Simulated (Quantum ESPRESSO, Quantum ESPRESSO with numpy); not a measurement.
# ZrO2 (Cubic zirconia) under biaxial strain, [111] free, part 4 of 4

How do the gap, the valleys and the masses of ZrO2 (Cubic zirconia) change in a film strained to its substrate, grown along [111]? The cell was relaxed beforehand at this level; its volume lies 2.5 % over that of the starting entry.

Quantum ESPRESSO 7.5; DFT PBE, scalar-relativistic, plane waves, SSSP efficiency pseudopotentials.

So far, gap (eV): step 4 (band edges, strain +0 %) 3.32; step 12 (strain 0.01) 3.30; step 14 (strain -0.015) 3.36; step 16 (strain 0.015) 3.30; step 18 (strain -0.02) 3.38.

The database entry behind the starting cell differs from later determinations by our own check (about 0.5 % short), so it need not match the best structure at ambient conditions.

## (20) Band edges, strain +2 %

Input file bands.in:

```
 &control
  verbosity = 'high'
    calculation='bands',
    prefix='x',
    outdir='./tmp',
    pseudo_dir='./pseudo',
 /
 &system
  nbnd = 21
    ibrav=0,
    nat=3,
    ntyp=2,
    ecutwfc=60.0,
    ecutrho=480.0,
    occupations='smearing',
    smearing='gaussian',
    degauss=0.001,
 /
 &electrons
  diago_full_acc = .true.
  diago_thr_init = 1.0d-9
    conv_thr=1.0d-10,
    mixing_beta=0.7,
    electron_maxstep=100,
 /
 ATOMIC_SPECIES
 Zr     91.2240  Zr.upf
 O      15.9990  O.upf
CELL_PARAMETERS angstrom
    -0.074202832    2.532613168    2.532613168
     2.532613168   -0.074202832    2.532613168
     2.532613168    2.532613168   -0.074202832
ATOMIC_POSITIONS crystal
 Zr     0.000000000   0.000000000   0.000000000
 O      0.252113595   0.252113595   0.252113595
 O      0.747886405   0.747886405   0.747886405
K_POINTS crystal
 212
   0.000000000  0.000000000  0.000000000 1
  -0.000094478  0.003224623  0.003224623 1
   0.003224623 -0.000094478  0.003224623 1
   0.003224623  0.003224623 -0.000094478 1
   0.002213347  0.002213347  0.004560306 1
  -0.002346959  0.002346959  0.000000000 1
   0.002213347  0.004560306  0.002213347 1
  -0.002346959  0.000000000  0.002346959 1
      [... 204 more points cut here ...]
```

Command:

```sh
> OMP_NUM_THREADS=1 mpirun -n 4 pw.x -nk 4 -in bands.in > bands.out
```

The log of the run:

```text
[banner, memory and clock lines left out]
Program PWSCF v.7.5

     file O.upf: wavefunction(s)  2P renormalized

     Atomic positions and unit cell read from directory:
     ./tmp/x.save/

     Message from routine setup:
     using ibrav=0 with symmetry is DISCOURAGED, use correct ibrav instead

     G-vector sticks info

     bravais-lattice index     =            0
     lattice parameter (alat)  =       6.7698  a.u.
     unit-cell volume          =     228.8795 (a.u.)^3
     number of atoms/cell      =            3
     number of atomic types    =            2
[...]
20.7179  20.9922  25.5618  25.5622  26.8113

          k =-0.0000 0.0046-0.0000 (  1783 PWs)   bands (ev):

[...]
20.7179  20.9922  25.5618  25.5622  26.8113

          k =-0.0000-0.0000 0.0046 (  1783 PWs)   bands (ev):

[...]
20.7179  20.9922  25.5618  25.5622  26.8113

     [... levels at further points cut ...]
          k = 0.7237-0.0161-0.0161 (  1789 PWs)   bands (ev):

   -36.3741 -14.8931 -14.4064 -14.3880  -4.9422  -4.3081   6.0762   8.5993
     8.7715  10.2080  10.4599  11.7583  15.5216  16.4041  17.3546  18.6650
    19.0577  24.5247  25.5715  27.4731  28.3411

     XML data file, pseudopotentials, collected wavefunctions
```

Elapsed: 21 s, on 4 MPI ranks of Intel Xeon Platinum 8259CL at 2.50GHz (Skylake/Cascade Lake), shared host; peak memory 0.16 GiB; 85 s of CPU time.

Principal masses from central differences at 0.008 and 0.03 1/Å; none where several bands meet, where no mass tensor could be fitted or where the gap at the point is too small for a parabola; 0.04 and 0.08 1/Å away from Γ, extrapolated to zero step, since the plane-wave count jumps with k. Band extrema:

```csv
band,point,k1,k2,k3,valleys in the zone,degeneracy,E - E_VBM (eV),direct gap there (eV),m1 (m_e),m2 (m_e),m3 (m_e),DOS mass of one valley (m_e),conductivity mass (m_e),non-parabolicity (1/eV)
conduction,Γ,0,0,0,1,2,3.289,3.778,-,-,-,-,-,-
conduction,"(0,0.5,0.5)",0,0.5,0.5,3,1,3.708,3.708,1.07,1.28,1.78,1.35,1.32,-
conduction,"(-0.26,-0.26,0.48)",-0.2622,-0.2622,0.4843,6,1,3.833,4.519,1.12,2.32,2.58,1.89,1.75,-
valence,"(0,0.5,0.5)",0,0.5,0.5,3,1,0,3.708,0.278,3.13,3.4,1.43,0.712,-
```

The gap is 3.289 eV, -34 meV against the first member of the series.

## (21) The series

This step: DFT PBE, scalar-relativistic, plane waves, SSSP efficiency pseudopotentials (Quantum ESPRESSO with numpy post-processing).

In-plane strain imposed, axis 111 free. Series, by row:

```
imposed strain  strain of the first free axis  strain of the second free axis  pressure (GPa)  volume (Å³/atom)  gap (eV)          VBM  CBM  electron conductivity mass (m_e)  hole conductivity mass (m_e)  next conduction valley above the bottom (eV)
         -0.02                         0.0257                               -             3.9             10.96     3.376  (0,0.5,0.5)    Γ                             0.928                         0.707                                        0.3535
        -0.015                        0.01896                               -            2.88                11     3.361  (0,0.5,0.5)    Γ                             0.926                         0.707                                        0.3738
         -0.01                        0.01247                               -            1.89             11.04     3.347  (0,0.5,0.5)    Γ                             0.922                         0.707                                        0.3952
        -0.005                        0.00612                               -            0.93             11.09     3.335  (0,0.5,0.5)    Γ                             0.922                         0.707                                        0.4179
             0                       -8.00e-5                               -           -0.01             11.13     3.324  (0,0.5,0.5)    Γ                               0.9                         0.704                                        0.4311
         0.005                       -0.00612                               -           -0.92             11.17     3.313  (0,0.5,0.5)    Γ                             0.936                         0.709                                         0.428
          0.01                       -0.01207                               -           -1.78             11.21     3.304  (0,0.5,0.5)    Γ                              0.95                         0.709                                        0.4249
         0.015                       -0.01784                               -           -2.64             11.26     3.296  (0,0.5,0.5)    Γ                             0.967                         0.708                                        0.4218
          0.02                       -0.02355                               -           -3.45              11.3     3.289  (0,0.5,0.5)    Γ                             0.988                         0.712                                        0.4188
```

## (22) Summary of results

```yaml
strain_minus_2: gap 3.376 eV, electron conductivity mass 0.928 mₑ
strain_minus_1p5: gap 3.361 eV, electron conductivity mass 0.926 mₑ
strain_minus_1: gap 3.347 eV, electron conductivity mass 0.922 mₑ
strain_minus_0p5: gap 3.335 eV, electron conductivity mass 0.922 mₑ
strain_plus_0: gap 3.324 eV, electron conductivity mass 0.9 mₑ
strain_plus_0p5: gap 3.313 eV, electron conductivity mass 0.936 mₑ
strain_plus_1: gap 3.304 eV, electron conductivity mass 0.95 mₑ
strain_plus_1p5: gap 3.296 eV, electron conductivity mass 0.967 mₑ
strain_plus_2: gap 3.289 eV, electron conductivity mass 0.988 mₑ
```

**Reading.** Under compression the gap changes by +26 meV for each per cent of compression (line through 5 points, worst residual 1 meV). Under tension the gap changes by -17 meV for each per cent of tension (line through 5 points, worst residual 1 meV). At small strain the free axis responds with -1.23 times the imposed strain. The structure type is kept, and no dislocations or phase changes relieve the strain. Masses in the series are curvatures where the edge is a single band and thermal averages where it is degenerate or crowded, so they are not all alike in kind. Semilocal functionals usually give gaps that are too small, and light masses that are too light along with them. Spin–orbit coupling is left out, which can shift and split bands of the heavier elements.

[Launcher and loader lines and one remark on files are left out of these logs.]

[Logs are printed without paths, hosts, clocks, repeated set-up lines and the standing remarks that a program may print on its own settings, such as how far it seeks lower states.]

[Hosts, paths, dates, database ids (printed as entryN), source tags and the programs' standing remarks are cut or masked in the printed files.]
